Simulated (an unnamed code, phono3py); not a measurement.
Entries from a set of simulations; values are calculated unless marked as measured.

### GaP (F-43m): solver, mesh and scattering choices in phono3py

It takes space group F-43m (No. 216, cubic). The conventional cell has a = 5.451 Å, b = 5.451 Å, c = 5.451 Å, α = 90.00°, β = 90.00°, γ = 90.00°. Nearest to Ga lie 4 P at 2.36 Å. Nearest to P lie 4 Ga at 2.36 Å. Farther neighbours are not listed.

```yaml
method: DFT r2SCAN, scalar-relativistic, plane waves, PAW; phono3py on the unnamed code's force constants (and 1 further level or step)
program: the unnamed code and phono3py 4.10.0
settings_of_one_run: third order supercell 3×3×3, 6×6×6 supercell, pair cutoff 4.67 Å, dipole term on, q-mesh of the transport sums 19×19×19, isotopes natural, solver RTA, delta function tetrahedron
notes: The last step of the mesh series (23 to 29) moves κ at 300 K by +6.6 %, while the coarsest mesh gives 52 % of the densest value. A measured thermal conductivity near room temperature is 100 W/m/K (arXiv:1611.05714); the calculated 126 W/m/K differs by +26 %. Four-phonon, defect and boundary scattering, which are left out, would lower the calculated value; thermal expansion is left out too.
kappa_at_300_k_rta_natural_isotopes_mesh_19x19x19: 123 W/m/K
kappa_at_300_k_rta_pure_mesh_19x19x19: 142 W/m/K
kappa_at_300_k_lbte_mesh_19x19x19: 126 W/m/K
kappa_at_300_k_with_coherences_mesh_19x19x19: 123 W/m/K
kappa_at_300_k_no_dipole_term_mesh_19x19x19: 124 W/m/K
```

On these constants κ of GaP at 300 K is 123 W/(m K) in the base run, by relaxation time; smearing and coherences move that between 114 and 123. The full solution gives 126 W/(m K) (phono3py, mesh 19×19×19). On the same constants and mesh the unnamed code's figure, which includes its coherence part, and phono3py's, which doesn't, differ by up to 1.2 %; with phono3py's own coherence part added, which is defined differently, the largest difference is 0.74 %.

Measured cost of this study's runs, whether or not they are used above (r2SCAN, GaP, 2 atoms in the unit cell, third-order supercell 3×3×3), on shared hosts:

| program | run | k-mesh | cutoff | q-mesh | supercell | dense mesh | hardware | runs | wall time |
| --- | --- | --- | --- | --- | --- | --- | --- | --- | --- |
| phono3py | three-phonon scattering from given force constants | – | – | – | 6×6×6 | 19×19×19 | 8 threads of Arm Neoverse V1 | 10 | 22 s to 4.1 min each |
| phono3py | three-phonon scattering from given force constants (altered settings) | – | – | – | 6×6×6 | 5×5×5 | 8 threads of Arm Neoverse V1 | 1 | 1.9 s |
| phono3py | three-phonon scattering from given force constants (altered settings) | – | – | – | 6×6×6 | 7×7×7 | 8 threads of Arm Neoverse V1 | 1 | 2 s |
| phono3py | three-phonon scattering from given force constants (altered settings) | – | – | – | 6×6×6 | 11×11×11 | 8 threads of Arm Neoverse V1 | 1 | 3.1 s |
| phono3py | three-phonon scattering from given force constants | – | – | – | 6×6×6 | 13×13×13 | 8 threads of Arm Neoverse V1 | 1 | 4.7 s |
| phono3py | three-phonon scattering from given force constants | – | – | – | 6×6×6 | 17×17×17 | 8 threads of Arm Neoverse V1 | 1 | 14 s |
| phono3py | three-phonon scattering from given force constants | – | – | – | 6×6×6 | 23×23×23 | 8 threads of Arm Neoverse V1 | 2 | 2 to 71 s each |
| phono3py | three-phonon scattering from given force constants | – | – | – | 6×6×6 | 29×29×29 | 8 threads of Arm Neoverse V1 | 1 | 4.5 min |
| phono3py | three-phonon scattering from given force constants (altered settings) | – | – | – | 6×6×6 | 19×19×19 | 8 threads of Arm Neoverse V1 | 1 | 22 s |
| phono3py | three-phonon scattering from given force constants (altered settings) | – | – | – | 6×6×6 | – | 8 threads of Arm Neoverse V1 | 1 | 2.9 s |
| unnamed code | finite-displacement phonons and thermal conductivity | 6×6×6 | 500 eV | 6×6×6 | – | 19×19×19 | 1 × NVIDIA GB200 (shared by up to 2 runs) with 18 threads of Arm Neoverse V2 | 1 | 3.7 min |

Each time is that of one step. Some steps read the files of earlier runs, which need not all be listed here.

[Logs are printed without paths, hosts, clocks, repeated set-up lines and the standing remarks that a program may print on its own settings, such as how far it seeks lower states.]

[Hosts, paths, dates, database ids (printed as entryN), source tags and the programs' standing remarks are cut or masked in the printed files.]

[A step with changed settings may run another functional than the one named; its input shows which.]
